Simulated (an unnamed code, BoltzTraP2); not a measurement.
## Strain and the band edges of CuCl

Aim: how do the band edges of CuCl move and split under small strains? The cell was relaxed beforehand at this level; its volume lies 13.0 % under that of the starting entry.

Program: the unnamed code. Level of theory: DFT PBEsol, scalar-relativistic, plane waves, PAW. Results are calculated unless marked as measured.

### Step 1. Set-up

The structure is hexagonal, space group P6_3mc (No. 186). Conventional cell: a = 3.719 Å, b = 3.719 Å, c = 6.179 Å, α = 90.00°, β = 90.00°, γ = 120.00°. Nearest to Cu lie 4 Cl at 2.27 to 2.30 Å. Cl has 4 Cu at 2.27 to 2.30 Å nearest. Farther neighbours and most contacts between anions are not listed.

### Step 2. Tight relaxation

The runs that follow take small differences, which need a base closer to rest than an ordinary relaxation gives.

Contents of input.yaml:

```yaml
crystal:
  lattice:
    - [3.7186026652, 0.0, 0.0]
    - [-1.8593013326, 3.2204043746, 0.0]
    - [0.0, 0.0, 6.1788920098]
  atoms:
    - { symbol: Cu, position: [0.3333333333, 0.6666666667, 0.0084485705] }
    - { symbol: Cu, position: [0.6666666667, 0.3333333333, 0.5084485705] }
    - { symbol: Cl, position: [0.3333333333, 0.6666666667, 0.3765514295] }
    - { symbol: Cl, position: [0.6666666667, 0.3333333333, 0.8765514295] }
kpoints:
  mp_grid: { grid: [12, 12, 6] }
hamiltonian:
  xc: pbesol
scf:
  occupations: { method: fixed }
output:
  forces: true
  stress: true
  eigenvalues: true
relax:
  adjacent_minimum: "off"
  f_tol: 0.001
  max_steps: 60
  cell: { stress_tol: 0.01 }
```

Launch:

```console
> dft run input.yaml --threads 2 --pin off --max-ram 5120MiB --backend cpu --events-out ev --progress --plain --runs-dir out
```

Numbers of over 12 decimals in the logs are rounded to 6 here.

The program printed:

```text
Engine: dft, x86_64-unknown-linux-gnu
Pseudopotentials: kind: paw
Pseudopotential: Cu, paw, valence charge 19, recommended cutoff 420 eV (normal), Cu.paw
Pseudopotential: Cl, paw, valence charge 7, recommended cutoff 420 eV (normal), Cl.paw
Functional definition: PBEsol
  exchange = pbesol_x
  correlation = pbesol_c
Crystal: 4 atoms, lattice volume = 73.995 Å³
[...]
cell:  # Å, volume = 73.9751 Å³
    - [3.716489, 0.0, 0]
    - [-1.858244, 3.218574, 0]
    - [0, 0, 6.184281]
  atoms:
    - { symbol: Cu, position: [0.333333, 0.666667, 0.00874314] }
    - { symbol: Cu, position: [0.666667, 0.333333, 0.508743] }
    - { symbol: Cl, position: [0.333333, 0.666667, 0.376257] }
    - { symbol: Cl, position: [0.666667, 0.333333, 0.876257] }
[key lines of the parts left out:]
SCF converged after 6 iterations
Free energy (F): -15300.628661 eV
Fermi energy:    8.166428 eV
P = ⅓ Tr σ = -0.0001 GPa (-0.001 kbar)
```

Run time: 22 s. Hardware: 2 threads of Intel Xeon 6975P-C (Granite Rapids), shared host; peak memory 0.49 GiB; 44 s of CPU time.

Little changed from the start: no atom moved by 0.005 Å and no cell edge by 0.1 %.

This step gave:

```
free energy                         : -15300.6287 eV
pressure                            : -6.24e-5 GPa
energy per atom                     : -3825.1572 eV
volume per atom                     : 18.49 Å³
VBM k                               : 0, 0, 0
CBM k                               : 0, 0, 0
gap on the ground-state mesh        : 0.5966 eV
direct gap on the ground-state mesh : 0.5966 eV
```

### Step 3. Curvature at the band edges

Central differences along 13 directions give the curvature at each extremum. Two step lengths are used, which the caption names.

Contents of input.yaml:

```yaml
crystal:
  lattice:
    - [3.7164885804, 0.0, 0.0]
    - [-1.8582442902, 3.2185735235, 0.0]
    - [0.0, 0.0, 6.1842805931]
  atoms:
    - { symbol: Cu, position: [0.3333333333, 0.6666666667, 0.0087431436] }
    - { symbol: Cu, position: [0.6666666667, 0.3333333333, 0.5087431436] }
    - { symbol: Cl, position: [0.3333333333, 0.6666666667, 0.3762568564] }
    - { symbol: Cl, position: [0.6666666667, 0.3333333333, 0.8762568564] }
kpoints:
  mp_grid: { grid: [12, 12, 6] }
hamiltonian:
  xc: pbesol
scf:
  occupations: { method: gaussian, width: 0.01 }
  n_extra_bands: 10
output:
  eigenvalues: true
  eigenstates:
    kpoints:
      - [0.0, 0.0, 0.0]
      - [0.00473198, -0.00236599, 0.0]
      - [0.0, 0.004098015, 0.0]
      - [0.0, 0.0, 0.007874071]
      - [0.003346015, 0.001224727, 0.0]
      - [0.003346015, -0.004570742, 0.0]
      - [0.003346015, -0.001673008, 0.005567809]
      - [0.003346015, -0.001673008, -0.005567809]
      [... 98 more points cut here ...]
checkpoint:
  read: start.run
  write: ck
  compress: false
  write_wavefunctions: false
  write_every: 100000
```

The program printed:

```text
Warning: checkpoint.read: basis.xc_grid differs: saved 2, current 1 (points along each axis for each point of the dense box; where the key is left out runs that use forces, runs that use the stress, dielectric runs by a finite field, finite-displacement phonons, runs of phonons.displacement_patterns under a GGA or a meta-GGA, phonons by method: dfpt, dielectric runs by the response, runs on support functions, runs on [...]
[...]
--- Band table (eV; the first three rows and the last of 76) ---
  k-point 0: bands = [... 22 lower, 7.4736, 8.1036, 8.1664, 8.1664, 8.7630, 11.0557, 14.7170, 14.8238, ... 6 higher]
  k-point 1: bands = [... 22 lower, 7.5112, 7.8521, 8.1132, 8.1132, 9.1755, 11.0308, 14.5031, 14.8458, ... 6 higher]
  k-point 2: bands = [... 22 lower, 7.6223, 7.6223, 7.9720, 7.9720, 9.8950, 10.9073, 14.1266, 14.3752, ... 6 higher]
  k-point 75: bands = [... 22 lower, 6.8317, 6.8317, 7.2272, 7.2272, 12.6103, 12.6103, 13.6706, 13.6706, ... 6 higher]
[key lines of the parts left out:]
SCF converged after 3 iterations
Free energy (F): -15300.628664 eV
Fermi energy:    8.464778 eV
```

It took 7.6 s on 2 threads; peak memory 0.47 GiB; 15 s of CPU time.

This step gave:

```
gap                             : 0.5966 eV
least direct gap at the extrema : 0.5966 eV
```

Principal masses from central differences at 0.008 and 0.03 1/Å; none where several bands meet, where no mass tensor could be fitted or where the gap at the point is too small for a parabola. Band extrema:

| band | point | k1 | k2 | k3 | valleys in the zone | degeneracy | E - E_VBM (eV) | direct gap there (eV) | m1 (m_e) | m2 (m_e) | m3 (m_e) | DOS mass of one valley (m_e) | conductivity mass (m_e) | non-parabolicity (1/eV) |
| --- | --- | --- | --- | --- | --- | --- | --- | --- | --- | --- | --- | --- | --- | --- |
| conduction | Γ | 0 | 0 | 0 | 1 | 1 | 0.5966 | 0.5966 | 0.19 | 0.22 | 0.22 | 0.209 | 0.209 | - |
| valence | Γ | 0 | 0 | 0 | 1 | 2 | 0 | 0.5966 | - | - | - | - | - | - |

The refined gap is 0.597 eV, within a few meV of the value on the ground-state mesh.

### Step 4. Strained cell: uniform, +0.5 %

Uniform scaling of the cell gives the volume potentials and the stiffness against it.

The cell differs from the one that the last finished run ended in (a 3.716 → 3.735 Å, b 3.716 → 3.735 Å, c 6.184 → 6.215 Å).

Contents of input.yaml:

```yaml
crystal:
  lattice:
    - [3.7350710233, 0.0, 0.0]
    - [-1.8675355116, 3.2346663911, 0.0]
    - [0.0, 0.0, 6.2152019961]
  atoms:
    - { symbol: Cu, position: [0.3333333333, 0.6666666667, 0.0087431436] }
    - { symbol: Cu, position: [0.6666666667, 0.3333333333, 0.5087431436] }
    - { symbol: Cl, position: [0.3333333333, 0.6666666667, 0.3762568564] }
    - { symbol: Cl, position: [0.6666666667, 0.3333333333, 0.8762568564] }
kpoints:
  mp_grid: { grid: [9, 9, 6] }
hamiltonian:
  xc: pbesol
scf:
  occupations: { method: gaussian, width: 0.01 }
  n_extra_bands: 8
output:
  forces: true
  stress: true
  eigenvalues: true
  eigenstates: { kpoints: [[0.0, 0.0, 0.0], [0.0, 0.0, 0.0]] }
  write_potential: true
  volumetric_format: npy
relax:
  adjacent_minimum: "off"
  f_tol: 0.002
  max_steps: 30
```

The program printed:

```text
[...]
--- Relaxed structure (2 steps of the walk, 2 accepted, 0 SCFs on fresh bases) ---
  F+E_penalty+E_count = -15300.62542732 eV   max|allowed force component| = 8.358e-4 eV/Å
  atoms:
    - { symbol: Cu, position: [0.333333, 0.666667, 0.0087431436] }
    - { symbol: Cu, position: [0.666667, 0.333333, 0.508743] }
    - { symbol: Cl, position: [0.333333, 0.666667, 0.376257] }
    - { symbol: Cl, position: [0.666667, 0.333333, 0.8762568564] }
[key lines of the parts left out:]
SCF converged after 4 iterations
Free energy (F): -15300.625427 eV
Fermi energy:    8.237249 eV
P = ⅓ Tr σ = -0.8999 GPa (-8.999 kbar)
```

The job ended after 5.5 s (2 threads; peak memory 0.45 GiB; 11 s of CPU time).

No atom moved by 0.005 Å in the relaxation.

From the run's Fermi level; bands 1 to 26 are filled. Levels at the listed points:

| k1 | k2 | k3 | band 24 (eV) | band 25 (eV) | band 26 (eV) | band 27 (eV) | band 28 (eV) | band 29 (eV) |
| --- | --- | --- | --- | --- | --- | --- | --- | --- |
| 0 | 0 | 0 | -0.3426 | -0.2825 | -0.2825 | 0.2824 | 2.581 | 6.276 |
| 0 | 0 | 0 | -0.3426 | -0.2825 | -0.2825 | 0.2824 | 2.581 | 6.276 |

The pressure is -0.90 GPa.

### Step 5. Strained cell: uniform, -0.5 %

The opposite sign, so that central differences cancel the even orders.

The cell differs from the one that the last finished run ended in (a 3.735 → 3.698 Å, b 3.735 → 3.698 Å, c 6.215 → 6.153 Å).

input.yaml, as its differences from that of step 4:

```diff
@@ -2,5 +2,5 @@
   lattice:
-    - [3.7350710233, 0.0, 0.0]
-    - [-1.8675355116, 3.2346663911, 0.0]
-    - [0.0, 0.0, 6.2152019961]
+    - [3.6979061375, 0.0, 0.0]
+    - [-1.8489530687, 3.2024806559, 0.0]
+    - [0.0, 0.0, 6.1533591901]
   atoms:
```

The program printed:

```text
[...]
Crystal: 4 atoms, lattice volume = 72.871 Å³
Basis set: ecut = 420 eV, 1401 PW (Γ), exchange–correlation on 50×50×90 points (8 copies of the dense FFT grid, shifted against one another)
Bands: 34, of which v1, the nominal top of the filled ones, is band 26 counted from 1 (25 counted from 0)
Symmetry: 12 space group operations
[...]
--- Relaxed structure (2 steps of the walk, 2 accepted, 0 SCFs on fresh bases) ---
  F+E_penalty+E_count = -15300.62529616 eV   max|allowed force component| = 1.047e-3 eV/Å
  atoms:
    - { symbol: Cu, position: [0.333333, 0.666667, 0.0087431436] }
    - { symbol: Cu, position: [0.666667, 0.333333, 0.508743] }
    - { symbol: Cl, position: [0.333333, 0.666667, 0.376257] }
    - { symbol: Cl, position: [0.666667, 0.333333, 0.876257] }
[key lines of the parts left out:]
SCF converged after 4 iterations
Free energy (F): -15300.625296 eV
Fermi energy:    8.697596 eV
P = ⅓ Tr σ = 0.9758 GPa (9.758 kbar)
```

Run time: 5.2 s. Hardware: 2 threads; peak memory 0.45 GiB.

Hardly anything moved in the relaxation; the energy changed by under 0.2 meV an atom.

From the run's Fermi level; bands 1 to 26 are filled. Levels at the listed points:

| k1 | k2 | k3 | band 24 (eV) | band 25 (eV) | band 26 (eV) | band 27 (eV) | band 28 (eV) | band 29 (eV) |
| --- | --- | --- | --- | --- | --- | --- | --- | --- |
| 0 | 0 | 0 | -0.3805 | -0.3147 | -0.3147 | 0.3146 | 2.6 | 6.227 |
| 0 | 0 | 0 | -0.3805 | -0.3147 | -0.3147 | 0.3146 | 2.6 | 6.227 |

The pressure is 0.98 GPa.

### Step 6. Strained cell: along x, +0.5 %

A stretch along x gives the potentials and stresses for that axis.

The cell differs from the one that the last finished run ended in (a 3.698 → 3.735 Å, b 3.698 → 3.721 Å, c 6.153 → 6.184 Å).

input.yaml, as its differences from that of step 5:

```diff
@@ -2,5 +2,5 @@
   lattice:
-    - [3.6979061375, 0.0, 0.0]
-    - [-1.8489530687, 3.2024806559, 0.0]
-    - [0.0, 0.0, 6.1533591901]
+    - [3.7350710233, 0.0, 0.0]
+    - [-1.8675355116, 3.2185735235, 0.0]
+    - [0.0, 0.0, 6.1842805931]
   atoms:
```

The program printed:

```text
[...]
Crystal: 4 atoms, lattice volume = 74.345 Å³
Basis set: ecut = 420 eV, 1449 PW (Γ), exchange–correlation on 50×50×90 points (8 copies of the dense FFT grid, shifted against one another)
Bands: 34, of which v1, the nominal top of the filled ones, is band 26 counted from 1 (25 counted from 0)
Symmetry: 4 space group operations
[...]
--- Relaxed structure (5 steps of the walk, 5 accepted, 0 SCFs on fresh bases) ---
  F+E_penalty+E_count = -15300.62817310 eV   max|allowed force component| = 5.125e-4 eV/Å
  atoms:
    - { symbol: Cu, position: [0.332949, 0.665899, 0.00833518] }
    - { symbol: Cu, position: [0.667051, 0.334101, 0.508335] }
    - { symbol: Cl, position: [0.332717, 0.665435, 0.376665] }
    - { symbol: Cl, position: [0.667283, 0.334565, 0.876665] }
[key lines of the parts left out:]
SCF converged after 6 iterations
Free energy (F): -15300.628173 eV
Fermi energy:    8.390642 eV
P = ⅓ Tr σ = -0.2973 GPa (-2.973 kbar)
```

The job ended after 26 s (2 threads; peak memory 0.53 GiB).

Hardly anything moved in the relaxation; the energy changed by under 0.2 meV an atom.

From the run's Fermi level; bands 1 to 26 are filled. Levels at the listed points:

| k1 | k2 | k3 | band 24 (eV) | band 25 (eV) | band 26 (eV) | band 27 (eV) | band 28 (eV) | band 29 (eV) |
| --- | --- | --- | --- | --- | --- | --- | --- | --- |
| 0 | 0 | 0 | -0.3587 | -0.2931 | -0.2924 | 0.2924 | 2.569 | 6.283 |
| 0 | 0 | 0 | -0.3587 | -0.2931 | -0.2924 | 0.2924 | 2.569 | 6.283 |

### Step 7. Strained cell: along x, -0.5 %

The same strain reversed: the difference of the two runs gives the linear term.

The cell differs from the one that the last finished run ended in (a 3.735 → 3.698 Å, b 3.721 → 3.712 Å, γ 120.1 → 119.9°).

input.yaml, as its differences from that of step 6:

```diff
@@ -2,4 +2,4 @@
   lattice:
-    - [3.7350710233, 0.0, 0.0]
-    - [-1.8675355116, 3.2185735235, 0.0]
+    - [3.6979061375, 0.0, 0.0]
+    - [-1.8489530687, 3.2185735235, 0.0]
     - [0.0, 0.0, 6.1842805931]
```

The program printed:

```text
[...]
Crystal: 4 atoms, lattice volume = 73.605 Å³
Basis set: ecut = 420 eV, 1417 PW (Γ), exchange–correlation on 50×50×90 points (8 copies of the dense FFT grid, shifted against one another)
Bands: 34, of which v1, the nominal top of the filled ones, is band 26 counted from 1 (25 counted from 0)
Symmetry: 4 space group operations
[...]
--- Relaxed structure (3 steps of the walk, 3 accepted, 0 SCFs on fresh bases) ---
  F+E_penalty+E_count = -15300.62818464 eV   max|allowed force component| = 6.130e-4 eV/Å
  atoms:
    - { symbol: Cu, position: [0.333694, 0.667387, 0.0091509] }
    - { symbol: Cu, position: [0.666306, 0.332613, 0.509151] }
    - { symbol: Cl, position: [0.333952, 0.667905, 0.375849] }
    - { symbol: Cl, position: [0.666048, 0.332095, 0.875849] }
[key lines of the parts left out:]
SCF converged after 6 iterations
Free energy (F): -15300.628185 eV
Fermi energy:    8.539826 eV
P = ⅓ Tr σ = 0.3035 GPa (3.035 kbar)
```

Wall time 15 s (2 threads); peak memory 0.53 GiB.

Hardly anything moved in the relaxation; the energy changed by under 0.2 meV an atom.

From the run's Fermi level; bands 1 to 26 are filled. Levels at the listed points:

| k1 | k2 | k3 | band 24 (eV) | band 25 (eV) | band 26 (eV) | band 27 (eV) | band 28 (eV) | band 29 (eV) |
| --- | --- | --- | --- | --- | --- | --- | --- | --- |
| 0 | 0 | 0 | -0.364 | -0.3046 | -0.304 | 0.304 | 2.613 | 6.221 |
| 0 | 0 | 0 | -0.364 | -0.3046 | -0.304 | 0.304 | 2.613 | 6.221 |

[end of part 1 of 2]

[Launcher and loader lines and one remark on files are left out of these logs.]

[Logs are printed without paths, hosts, clocks, repeated set-up lines and the standing remarks that a program may print on its own settings, such as how far it seeks lower states.]

[Hosts, paths, dates, database ids (printed as entryN), source tags and the programs' standing remarks are cut or masked in the printed files.]
